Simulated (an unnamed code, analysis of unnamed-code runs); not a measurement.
# A hop of O in SnO2 (P4_2/mnm), charge 0, part 2 of 3

How high is the barrier when O changes place in SnO2 (P4_2/mnm)? The case: V_O hop (2.9 Å), charge 0, in a cell of 72 host atoms with 1 O taken out.

unnamed code; plane-wave PAW DFT, PBEsol; nudged elastic band between two relaxed defect structures.

So far: Set-up; Relaxation of the start point, charge 0; Relaxation of the end point, charge 0.

## Step 4: Nudged elastic band, charge 0

5 movable images are laid between the ends on a pair-potential path, which keeps atoms from colliding in the first guess. Each image feels the true force across the path and a spring force along it. The highest image is set to climb to the top of the path.

This step: plane-wave PAW DFT, PBEsol; nudged elastic band between two relaxed defect structures.

q0.neb/input.yaml reads:

```yaml
crystal:
  lattice:
    - [9.53680188, 0.0, 0.0]
    - [0.0, 9.53680188, 0.0]
    - [0.0, 0.0, 9.63728464]
  atoms:
    - { symbol: Sn, position: [0.24964255, 0.25022055, 0.16658076] }
    - { symbol: Sn, position: [0.00024251, 0.00013423, -6.159e-05] }
    - { symbol: O, position: [0.09642334, 0.40305553, 0.16602338] }
    - { symbol: O, position: [0.40240941, 0.0965756, 0.16758625] }
    - { symbol: O, position: [0.15342885, 0.15277965, -0.00011625] }
    - { symbol: O, position: [0.34770206, 0.34625641, 0.00029868] }
    - { symbol: Sn, position: [0.24853704, 0.24794758, 0.50002184] }
    - { symbol: Sn, position: [-0.00011846, 0.00031893, 0.33288217] }
    - { symbol: O, position: [0.0960197, 0.40197429, 0.49994174] }
    - { symbol: O, position: [0.40264082, 0.09587814, 0.49998187] }
    - { symbol: O, position: [0.15271828, 0.15234044, 0.33295418] }
    - { symbol: O, position: [0.34407621, 0.34824558, 0.33486901] }
    - { symbol: Sn, position: [0.24984467, 0.25058177, 0.83360839] }
    - { symbol: Sn, position: [-4.66e-06, 0.00051052, 0.66703081] }
    - { symbol: O, position: [0.09646901, 0.40322659, 0.8340078] }
    - { symbol: O, position: [0.40299501, 0.09734181, 0.83241063] }
    - { symbol: O, position: [0.15292932, 0.1523736, 0.66716575] }
    - { symbol: O, position: [0.34387426, 0.34897088, 0.66514882] }
    - { symbol: Sn, position: [0.2504708, 0.75005825, 0.16597631] }
    - { symbol: Sn, position: [-0.00078643, 0.50079874, -2.913e-05] }
    - { symbol: O, position: [0.09747111, 0.90294917, 0.16724927] }
    - { symbol: O, position: [0.40333736, 0.59802346, 0.16506808] }
    - { symbol: O, position: [0.15221676, 0.65370387, 5.366e-05] }
    - { symbol: O, position: [0.34658122, 0.84815371, -8.936e-05] }
    - { symbol: Sn, position: [0.24977586, 0.75058219, 0.49997599] }
    - { symbol: Sn, position: [-4.662e-05, 0.49913205, 0.33324467] }
    - { symbol: O, position: [0.09777028, 0.90256754, 0.49997652] }
    - { symbol: O, position: [0.15704548, 0.6495102, 0.33373504] }
    - { symbol: O, position: [0.35153731, 0.84270126, 0.33409787] }
    - { symbol: Sn, position: [0.25023872, 0.74989742, 0.83399357] }
    - { symbol: Sn, position: [-9.876e-05, 0.49898419, 0.66662413] }
    - { symbol: O, position: [0.09739491, 0.90288323, 0.83268882] }
    - { symbol: O, position: [0.40230429, 0.59708381, 0.83488684] }
    - { symbol: O, position: [0.15762739, 0.64880056, 0.66585893] }
    - { symbol: O, position: [0.35079615, 0.84332724, 0.66622162] }
    - { symbol: Sn, position: [0.74945119, 0.25100795, 0.16665329] }
    - { symbol: Sn, position: [0.49952126, 0.00113404, -7.249e-05] }
    - { symbol: O, position: [0.59581545, 0.40462854, 0.16926789] }
    - { symbol: O, position: [0.90303577, 0.09742898, 0.16613365] }
    - { symbol: O, position: [0.65145319, 0.15543117, -2.247e-05] }
    - { symbol: O, position: [0.84489198, 0.34888688, -0.0001094] }
    - { symbol: Sn, position: [0.75097439, 0.24934824, 0.49993126] }
    - { symbol: Sn, position: [0.50135254, 0.00042741, 0.33329332] }
    - { symbol: O, position: [0.59713618, 0.40322867, 0.49990421] }
    - { symbol: O, position: [0.9037857, 0.09658202, 0.49992512] }
    - { symbol: O, position: [0.65363936, 0.15313759, 0.3329463] }
    - { symbol: O, position: [0.84692867, 0.34697382, 0.33316144] }
    - { symbol: Sn, position: [0.74927123, 0.25096099, 0.83320918] }
    - { symbol: Sn, position: [0.50119308, 0.00041169, 0.66667464] }
    - { symbol: O, position: [0.5956749, 0.40459669, 0.83050318] }
    - { symbol: O, position: [0.90292633, 0.09738505, 0.83372997] }
    - { symbol: O, position: [0.65339381, 0.15337814, 0.66672591] }
    - { symbol: O, position: [0.84715788, 0.34671701, 0.66691392] }
    - { symbol: Sn, position: [0.7497784, 0.75051616, 0.16625644] }
    - { symbol: Sn, position: [0.50112744, 0.49919905, -0.00010043] }
    - { symbol: O, position: [0.59710742, 0.90389702, 0.16589406] }
    - { symbol: O, position: [0.90304188, 0.59734697, 0.16750208] }
    - { symbol: O, position: [0.6541262, 0.65261613, -0.0003853] }
    - { symbol: O, position: [0.84755342, 0.84697916, -1.448e-05] }
    - { symbol: Sn, position: [0.75242473, 0.75182218, 0.49988603] }
    - { symbol: Sn, position: [0.49785348, 0.50226911, 0.33486385] }
    - { symbol: O, position: [0.5983227, 0.90429335, 0.49997533] }
    - { symbol: O, position: [0.90452833, 0.5977201, 0.49991608] }
    - { symbol: O, position: [0.65135508, 0.65651758, 0.33474915] }
    - { symbol: O, position: [0.8479615, 0.8474106, 0.33271996] }
    - { symbol: Sn, position: [0.7501226, 0.75070827, 0.83333177] }
    - { symbol: Sn, position: [0.4978806, 0.50273116, 0.66486729] }
    - { symbol: O, position: [0.59721976, 0.90387435, 0.83385824] }
    - { symbol: O, position: [0.9037687, 0.59794756, 0.83233398] }
    - { symbol: O, position: [0.65218128, 0.65629002, 0.66504887] }
    - { symbol: O, position: [0.84802222, 0.84766188, 0.66695671] }
basis:
  ecutwfc: 420
  xc_grid: 2
hamiltonian:
  xc: pbesol
kpoints:
  mp_grid: { grid: [1, 1, 1], shift: [0.25, 0.25, 0.25] }
scf:
  occupations: { method: fixed }
  max_iter: 150
output:
  forces: true
neb:
  images: 5
  f_tol: 0.04
  climbing: true
  initial_path: idpp
  max_iterations: 45
  order_check: false
  final_atoms:
    - { symbol: Sn, position: [0.2519751, 0.25240996, 0.16853487] }
    - { symbol: Sn, position: [0.00070447, 0.00120456, -7.298e-05] }
[... 4 atom lines left out ...]
    - { symbol: Sn, position: [0.25199208, 0.25250157, 0.49800253] }
[... 1 atom line left out ...]
    - { symbol: O, position: [0.09863741, 0.40698492, 0.49817759] }
[... 2 atom lines left out ...]
    - { symbol: O, position: [0.39897806, 0.59313651, 0.49890654] }
[... 5 atom lines left out ...]
    - { symbol: O, position: [0.34704021, 0.34754548, 0.6682367] }
[... 3 atom lines left out ...]
    - { symbol: O, position: [0.39835139, 0.59241548, 0.16767026] }
[... 2 atom lines left out ...]
    - { symbol: Sn, position: [0.24871907, 0.75058866, 0.499902] }
[... 2 atom lines left out ...]
    - { symbol: O, position: [0.15143778, 0.65454997, 0.33326294] }
[... 9 atom lines left out ...]
    - { symbol: O, position: [0.59191249, 0.39884049, 0.1676618] }
[... 5 atom lines left out ...]
    - { symbol: O, position: [0.59268397, 0.39940931, 0.49889957] }
[... 16 atom lines left out ...]
    - { symbol: Sn, position: [0.50203349, 0.50249906, 0.33335278] }
[... 2 atom lines left out ...]
    - { symbol: O, position: [0.65305586, 0.65357248, 0.33314335] }
[... 2 atom lines left out ...]
    - { symbol: Sn, position: [0.499432, 0.49989984, 0.66721335] }
[... 3 atom lines left out ...]
    - { symbol: O, position: [0.84715936, 0.8475958, 0.6676623] }
```

The run is started by

```bash
$ dft run input.yaml --threads 4 --pin off --max-ram 14131MiB --backend cpu --events-out ev --progress --plain --runs-dir out
```

Numbers of over 12 decimals in the logs are rounded to 6 here.

What it wrote:

```text
[...]
Warning: neb: disabling space-group detection — the band's intermediate images generally break the endpoint symmetry, so the full k-mesh is solved, and no spatial operation symmetrises the density, except that a semilocal band can use its path's symmetry [...]
[...]
parallel-image band execution: 4 concurrent image workers
NEB image 0
Crystal: 71 atoms, lattice volume = 876.517 Å³
Basis set: ecut = 420 eV, 17113 PW (Γ), exchange–correlation on 128×128×144 points (8 copies of the dense FFT grid, shifted against one another)
Bands: 380, of which v1, the nominal top of the filled ones, is band 309 counted from 1 (308 counted from 0)
Symmetry: 1 space group operations
k-points: 1
[...]
SCF iter   1: F=—  HF=-169155.074320 eV  |F-HF|=—  |Δ(HF+E_count)|=         —  Δρ=1.65e-2  dr2=2.03e0  ethr=1.77e-3  ⟨swp⟩=4.0  Hψ=1232  notcnv=0  defer=68
[...]
SCF iter   9: F=-169154.538143 eV  HF=-169154.538143 eV  |F-HF|=2.13e-8  |Δ(HF+E_count)|=   9.78e-8  Δρ=2.47e-6  dr2=5.28e-8  ethr=1.62e-11  ⟨swp⟩=4.0  Hψ=1144  notcnv=0
SCF 1 converged in 9 iterations: F = -169154.538143 eV  dr2 = 5.28e-8
[...]
NSCF: frozen V_eff on 1 k-points
NEB image 6
SCF iter   1: F=—  HF=-169155.121590 eV  |F-HF|=—  |Δ(HF+E_count)|=         —  Δρ=1.66e-2  dr2=2.05e0  ethr=1.77e-3  ⟨swp⟩=4.0  Hψ=1231  notcnv=0  defer=69
[...]
SCF iter   9: F=-169154.578989 eV  HF=-169154.578989 eV  |F-HF|=2.47e-8  |Δ(HF+E_count)|=   1.08e-7  Δρ=2.78e-6  dr2=6.45e-8  ethr=1.62e-11  ⟨swp⟩=4.0  Hψ=1144  notcnv=0
SCF 2 converged in 9 iterations: F = -169154.578989 eV  dr2 = 6.45e-8
[...]
NEB end point (image 0): max|allowed force component| = 1.579e-2 eV/Å (the criterion of neb.relax_end_points is 1.000e-2)
NEB end point (image 6): max|allowed force component| = 1.318e-2 eV/Å (the criterion of neb.relax_end_points is 1.000e-2)
NEB image 1
SCF iter   1: F=—  HF=-169154.126620 eV  |F-HF|=—  |Δ(HF+E_count)|=         —  Δρ=1.68e-2  dr2=2.23e0  ethr=1.77e-3  ⟨swp⟩=4.0  Hψ=1228  notcnv=0  defer=69
[...]
SCF iter   9: F=-169153.547728 eV  HF=-169153.547728 eV  |F-HF|=5.88e-9  |Δ(HF+E_count)|=   1.08e-7  Δρ=2.77e-6  dr2=7.00e-8  ethr=1.62e-11  ⟨swp⟩=4.0  Hψ=1144  notcnv=0
SCF 3 converged in 9 iterations: F = -169153.547728 eV  dr2 = 7.00e-8
NEB image 2
SCF iter   1: F=—  HF=-169152.710821 eV  |F-HF|=—  |Δ(HF+E_count)|=         —  Δρ=1.70e-2  dr2=2.29e0  ethr=1.77e-3  ⟨swp⟩=4.0  Hψ=1230  notcnv=0  defer=69
[...]
SCF iter  10: F=-169152.121397 eV  HF=-169152.121397 eV  |F-HF|=8.21e-9  |Δ(HF+E_count)|=   2.68e-8  Δρ=2.04e-6  dr2=4.01e-8  ethr=1.62e-11  ⟨swp⟩=4.0  Hψ=1144  notcnv=0
SCF 4 converged in 10 iterations: F = -169152.121397 eV  dr2 = 4.01e-8
NEB image 3
SCF iter   1: F=—  HF=-169152.237025 eV  |F-HF|=—  |Δ(HF+E_count)|=         —  Δρ=1.70e-2  dr2=2.23e0  ethr=1.77e-3  ⟨swp⟩=4.0  Hψ=1231  notcnv=0  defer=68
[...]
SCF iter  10: F=-169151.647229 eV  HF=-169151.647229 eV  |F-HF|=4.69e-9  |Δ(HF+E_count)|=   4.23e-8  Δρ=2.12e-6  dr2=4.00e-8  ethr=1.62e-11  ⟨swp⟩=4.0  Hψ=1144  notcnv=0
SCF 5 converged in 10 iterations: F = -169151.647229 eV  dr2 = 4.00e-8
NEB image 4
SCF iter   1: F=—  HF=-169153.118180 eV  |F-HF|=—  |Δ(HF+E_count)|=         —  Δρ=1.71e-2  dr2=2.45e0  ethr=1.77e-3  ⟨swp⟩=4.0  Hψ=1230  notcnv=0  defer=68
[...]
SCF iter  10: F=-169152.492616 eV  HF=-169152.492616 eV  |F-HF|=1.15e-8  |Δ(HF+E_count)|=   8.23e-8  Δρ=2.23e-6  dr2=4.80e-8  ethr=1.62e-11  ⟨swp⟩=4.0  Hψ=1144  notcnv=0
SCF 6 converged in 10 iterations: F = -169152.492616 eV  dr2 = 4.80e-8
NEB image 5
SCF iter   1: F=—  HF=-169154.407655 eV  |F-HF|=—  |Δ(HF+E_count)|=         —  Δρ=1.68e-2  dr2=2.26e0  ethr=1.77e-3  ⟨swp⟩=4.0  Hψ=1231  notcnv=0  defer=69
[...]
SCF iter  10: F=-169153.819966 eV  HF=-169153.819966 eV  |F-HF|=1.30e-8  |Δ(HF+E_count)|=   1.86e-8  Δρ=2.06e-6  dr2=3.71e-8  ethr=1.62e-11  ⟨swp⟩=4.0  Hψ=1022  notcnv=0
SCF 7 converged in 10 iterations: F = -169153.819966 eV  dr2 = 3.71e-8
NEB iter   1: max|band force component| = 3.355e0 eV/Å  barrier→ = 2.8909 eV  barrier← = 2.9318 eV  Δτ_max = 0.1987 Å  (67 SCF iters)
NEB image 1
[...]
iter 1 solved again at ethr=3.32e-5 eV; its pass at ethr=3.10e-3 eV (dr2=2.05e-1 eV) is discarded
[...]
SCF iter   9: F=-169154.013551 eV  HF=-169154.013551 eV  |F-HF|=1.03e-8  |Δ(HF+E_count)|=   2.19e-7  Δρ=2.43e-6  dr2=4.77e-8  ethr=1.62e-11  ⟨swp⟩=3.0  Hψ=1370  notcnv=0
SCF 8 converged in 9 iterations: F = -169154.013551 eV  dr2 = 4.77e-8
NEB image 2
[...]
SCF iter  10: F=-169152.950871 eV  HF=-169152.950871 eV  |F-HF|=1.16e-8  |Δ(HF+E_count)|=   3.06e-8  Δρ=1.65e-6  dr2=2.09e-8  ethr=1.62e-11  ⟨swp⟩=4.0  Hψ=1144  notcnv=0
SCF 9 converged in 10 iterations: F = -169152.950871 eV  dr2 = 2.09e-8
NEB image 3
[...]
SCF iter  10: F=-169152.485162 eV  HF=-169152.485162 eV  |F-HF|=4.10e-8  |Δ(HF+E_count)|=   4.51e-8  Δρ=3.13e-6  dr2=8.28e-8  ethr=1.62e-11  ⟨swp⟩=5.0  Hψ=1185  notcnv=0
SCF 10 converged in 10 iterations: F = -169152.485162 eV  dr2 = 8.28e-8
NEB image 4
[...]
SCF iter  10: F=-169153.145872 eV  HF=-169153.145872 eV  |F-HF|=6.75e-9  |Δ(HF+E_count)|=   2.73e-8  Δρ=2.06e-6  dr2=3.61e-8  ethr=1.62e-11  ⟨swp⟩=4.0  Hψ=1144  notcnv=0
SCF 11 converged in 10 iterations: F = -169153.145872 eV  dr2 = 3.61e-8
NEB image 5
[...]
SCF iter   9: F=-169154.199281 eV  HF=-169154.199281 eV  |F-HF|=1.09e-8  |Δ(HF+E_count)|=   2.14e-7  Δρ=2.30e-6  dr2=4.00e-8  ethr=1.62e-11  ⟨swp⟩=3.0  Hψ=1372  notcnv=0
SCF 12 converged in 9 iterations: F = -169154.199281 eV  dr2 = 4.00e-8
NEB iter   2: max|band force component| = 1.117e0 eV/Å  barrier→ = 2.0530 eV  barrier← = 2.0938 eV  Δτ_max = 0.1164 Å  (48 SCF iters)
NEB image 1
[...]
SCF iter   9: F=-169154.064509 eV  HF=-169154.064509 eV  |F-HF|=3.61e-9  |Δ(HF+E_count)|=   5.01e-8  Δρ=1.02e-6  dr2=8.36e-9  ethr=1.62e-11  ⟨swp⟩=3.0  Hψ=1280  notcnv=0
SCF 13 converged in 9 iterations: F = -169154.064509 eV  dr2 = 8.36e-9
NEB image 2
[...]
SCF iter  10: F=-169153.063321 eV  HF=-169153.063321 eV  |F-HF|=2.10e-9  |Δ(HF+E_count)|=   3.03e-9  Δρ=1.16e-6  dr2=1.13e-8  ethr=1.62e-11  ⟨swp⟩=4.0  Hψ=1135  notcnv=0
SCF 14 converged in 10 iterations: F = -169153.063321 eV  dr2 = 1.13e-8
NEB image 3
[...]
SCF 35 converged in 7 iterations: F = -169152.734977 eV  dr2 = 2.42e-8
NEB image 4
[...]
SCF iter   7: F=-169153.256350 eV  HF=-169153.256350 eV  |F-HF|=1.07e-8  |Δ(HF+E_count)|=   2.62e-8  Δρ=1.55e-6  dr2=1.80e-8  ethr=1.62e-11  ⟨swp⟩=3.0  Hψ=1176  notcnv=0
SCF 36 converged in 7 iterations: F = -169153.256350 eV  dr2 = 1.80e-8
NEB image 5
[...]
SCF iter   7: F=-169154.267401 eV  HF=-169154.267401 eV  |F-HF|=5.21e-9  |Δ(HF+E_count)|=   1.31e-8  Δρ=1.05e-6  dr2=7.80e-9  ethr=1.62e-11  ⟨swp⟩=4.0  Hψ=1017  notcnv=0
SCF 37 converged in 7 iterations: F = -169154.267401 eV  dr2 = 7.80e-9
NEB image 1
[...]
NEB image 2
[...]
NEB image 4
[...]
NEB image 5
[...]
NEB image 3
[...]
the band table was solved once a step of the walk had ended and its energy, with any forces and stress, was formed, with the checks that follow a solve (1589 applications of the Hamiltonian). They found nothing against the state; [...]
NEB iter   7: max|band force component| = 2.995e-2 eV/Å  barrier→ = 1.8032 eV  barrier← = 1.8440 eV  CI = image 3  Δτ_max = 0.0000 Å  (34 SCF iters)
SCF converged after 7 iterations
Free energy (F): -169152.734977 eV
[...]
Internal energy: -169152.734977 eV  (E = F + TS)
E sigma→0 (E₀):  -169152.734977 eV
Fermi energy:    10.622113 eV
[...]
--- Forces (eV/Å), atoms counted from 1 ---
  atom   1  Sn    -0.00316958    -0.00420606     0.00628612
  atom   2  Sn    -0.00117163     0.00060617     0.00123925
  [... 4 atoms left out ...]
  atom   7  Sn    -0.00129561     0.01995592    -0.00083604
  [... 1 atom left out ...]
  atom   9  O     -0.00270115     0.00355791    -0.00028323
  [... 2 atoms left out ...]
  atom  12  O      0.00883585    -0.01874973     0.01480133
  [... 5 atoms left out ...]
  atom  18  O      0.00496301    -0.00060078     0.00097840
  [... 3 atoms left out ...]
  atom  22  O      0.00193389     0.00039467     0.00612865
  [... 2 atoms left out ...]
  atom  25  Sn    -0.00622344    -0.00253332    -0.00521419
  [... 2 atoms left out ...]
  atom  28  O     -0.00230880     0.00460558     0.00093673
  [... 15 atoms left out ...]
  atom  44  O     -0.00406549     0.00903546    -0.00465534
  [... 16 atoms left out ...]
  atom  61  Sn    -0.00787741    -0.00170295    -0.01813375
  [... 5 atoms left out ...]
  atom  67  Sn    -0.01271010    -0.00614861     0.00596413
  [... 4 atoms left out ...]
  max |Σ_I F_I| component: 4.19e-5 eV/Å
--- Band table (eV) ---
[...]
this run last wrote the band of iteration 7 to <dir>
--- NEB band (7 images, 7 band iterations, 312 SCF iterations) ---
  forward barrier  = 1.803165 eV
  backward barrier = 1.844012 eV
  climbing image's point = of an order that was not read
  energies are F+E_penalty+E_count in eV, relative to image 0
  image     s (Å)  Δ vs image 0  max|band force component| (eV/Å)
      0    0.0000      0.000000                                 —
      1    0.5493      0.491696                          1.032e-2
      2    1.0988      1.434015                          1.398e-2
  *   3    1.6484      1.803165                          2.004e-2
      4    2.2009      1.281793                          2.995e-2
      5    2.7534      0.270741                          1.809e-2
      6    3.3061     -0.040846                                 —
  climbing-image geometry (image 3):
  cell:  # Å, volume = 876.5167 Å³
    - [9.53680188, 0.0, 0.0]
    - [0.0, 9.53680188, 0.0]
    - [0.0, 0.0, 9.63728464]
  atoms:
    - { symbol: Sn, position: [0.241931, 0.244680, 0.159272] }
    - { symbol: Sn, position: [0.000482, -0.005786, -0.001219] }
    - { symbol: O, position: [0.101014, 0.407824, 0.169089] }
    - { symbol: O, position: [0.402796, 0.099853, 0.168919] }
    - { symbol: O, position: [0.148966, 0.150215, -0.002695] }
    - { symbol: O, position: [0.345191, 0.345534, 0.000318] }
    - { symbol: Sn, position: [0.254229, 0.266661, 0.503574] }
    - { symbol: Sn, position: [0.003176, 0.002687, 0.332672] }
    - { symbol: O, position: [0.083776, 0.398621, 0.501838] }
    - { symbol: O, position: [0.404628, 0.106982, 0.496591] }
    - { symbol: O, position: [0.159822, 0.162395, 0.336520] }
    - { symbol: O, position: [0.345587, 0.462436, 0.435236] }
    - { symbol: Sn, position: [0.246307, 0.248117, 0.833968] }
    - { symbol: Sn, position: [0.001693, 0.003474, 0.667139] }
    - { symbol: O, position: [0.095415, 0.404118, 0.834472] }
    - { symbol: O, position: [0.399234, 0.093679, 0.834119] }
    - { symbol: O, position: [0.154091, 0.156504, 0.663929] }
    - { symbol: O, position: [0.352447, 0.343440, 0.678329] }
    - { symbol: Sn, position: [0.252106, 0.747396, 0.165556] }
    - { symbol: Sn, position: [-0.001234, 0.501795, 0.000283] }
    - { symbol: O, position: [0.103830, 0.906978, 0.167378] }
    - { symbol: O, position: [0.403549, 0.592522, 0.165389] }
    - { symbol: O, position: [0.152605, 0.654148, -0.001663] }
    - { symbol: O, position: [0.349240, 0.844781, -9.201936926618842e-5] }
    - { symbol: Sn, position: [0.240695, 0.750906, 0.497875] }
    - { symbol: Sn, position: [-0.003466, 0.501319, 0.334319] }
    - { symbol: O, position: [0.097552, 0.906976, 0.499917] }
    - { symbol: O, position: [0.144888, 0.658977, 0.330720] }
    - { symbol: O, position: [0.354777, 0.836322, 0.336559] }
    - { symbol: Sn, position: [0.252798, 0.749113, 0.831388] }
    - { symbol: Sn, position: [-0.004205, 0.500189, 0.668230] }
    - { symbol: O, position: [0.100511, 0.902869, 0.830599] }
    - { symbol: O, position: [0.404084, 0.595036, 0.829122] }
    - { symbol: O, position: [0.157238, 0.646716, 0.664392] }
    - { symbol: O, position: [0.351303, 0.841017, 0.660572] }
    - { symbol: Sn, position: [0.752447, 0.246019, 0.165923] }
    - { symbol: Sn, position: [0.499828, -0.000155, -0.000568] }
    - { symbol: O, position: [0.592835, 0.394125, 0.163126] }
    - { symbol: O, position: [0.907909, 0.097077, 0.165751] }
    - { symbol: O, position: [0.654389, 0.150673, -0.000336] }
    - { symbol: O, position: [0.848178, 0.346213, 0.001622] }
    - { symbol: Sn, position: [0.753697, 0.248487, 0.500438] }
    - { symbol: Sn, position: [0.500309, 0.000540, 0.334180] }
    - { symbol: O, position: [0.609977, 0.410231, 0.499561] }
    - { symbol: O, position: [0.904763, 0.096967, 0.499065] }
    - { symbol: O, position: [0.653008, 0.154561, 0.333392] }
    - { symbol: O, position: [0.844857, 0.348104, 0.331200] }
    - { symbol: Sn, position: [0.752111, 0.247969, 0.834712] }
    - { symbol: Sn, position: [0.498038, 0.003486, 0.665504] }
    - { symbol: O, position: [0.601427, 0.403106, 0.835800] }
    - { symbol: O, position: [0.904879, 0.095942, 0.834297] }
    - { symbol: O, position: [0.651908, 0.155505, 0.666925] }
    - { symbol: O, position: [0.846572, 0.345623, 0.669138] }
    - { symbol: Sn, position: [0.750253, 0.753184, 0.165460] }
    - { symbol: Sn, position: [0.497996, 0.499772, -0.002497] }
    - { symbol: O, position: [0.596758, 0.904957, 0.166640] }
    - { symbol: O, position: [0.899232, 0.596608, 0.166853] }
    - { symbol: O, position: [0.651267, 0.653446, 0.000530] }
    - { symbol: O, position: [0.846652, 0.846103, -0.001556] }
    - { symbol: Sn, position: [0.753265, 0.756633, 0.500800] }
    - { symbol: Sn, position: [0.516658, 0.499433, 0.326282] }
    - { symbol: O, position: [0.598587, 0.907692, 0.500530] }
    - { symbol: O, position: [0.901199, 0.600231, 0.500953] }
    - { symbol: O, position: [0.649567, 0.661507, 0.335110] }
    - { symbol: O, position: [0.848997, 0.849683, 0.331857] }
    - { symbol: Sn, position: [0.745890, 0.749986, 0.831947] }
    - { symbol: Sn, position: [0.505920, 0.490921, 0.668022] }
    - { symbol: O, position: [0.595711, 0.904113, 0.831617] }
    - { symbol: O, position: [0.900230, 0.598444, 0.833363] }
    - { symbol: O, position: [0.646319, 0.656784, 0.661444] }
    - { symbol: O, position: [0.848611, 0.848682, 0.668634] }
```

Run time: 19 min. Hardware: 4 threads of Arm Neoverse V1, shared host; peak memory 6.5 GiB.

Images along the path:

```csv
image,path (Å),energy (eV),"O12: x, y, z (Å)"
0,0.000,0.0000,"3.281, 3.321, 3.227"
1,0.549,0.4917,"3.165, 3.686, 3.451"
2,1.099,1.4340,"3.199, 4.044, 3.818"
3,1.648,1.8032,"3.296, 4.410, 4.194"
4,2.201,1.2818,"3.415, 4.847, 4.476"
5,2.753,0.2707,"3.571, 5.292, 4.690"
6,3.306,-0.0408,"3.805, 5.657, 4.808"
```

Read from the output:

| Quantity | Value |
| --- | --- |
| free energy | -169152.7350 eV |
| barrier forward | 1.803 eV |
| barrier backward | 1.844 eV |
| end less start | -0.04085 eV |
| hop length | 2.868 Å |

Track of the atom that was set to move:

```csv
image,x (Å),y (Å),z (Å),nearest neighbour,distance (Å)
0,3.281,3.321,3.227,Sn,2.068
1,3.165,3.686,3.451,Sn,2.024
2,3.199,4.044,3.818,Sn,1.968
3,3.296,4.41,4.194,Sn,1.972
4,3.415,4.847,4.476,Sn,1.999
5,3.571,5.292,4.69,Sn,2.05
6,3.805,5.657,4.808,Sn,2.064
```

The band met its tolerance of 0.04 eV/Å after 7 iterations, with image 3 on top (the start counts as 0). O12, which moves farthest between the ends, has 3 Sn at 2.07 Å nearest at the start and 2 Sn at 1.97 to 2.16 Å at the top.

(Part 2 of 3 ends here.)

[Logs are printed without paths, hosts, clocks, repeated set-up lines and the standing remarks that a program may print on its own settings, such as how far it seeks lower states.]

[Hosts, paths, dates, database ids (printed as entryN), source tags and the programs' standing remarks are cut or masked in the printed files.]
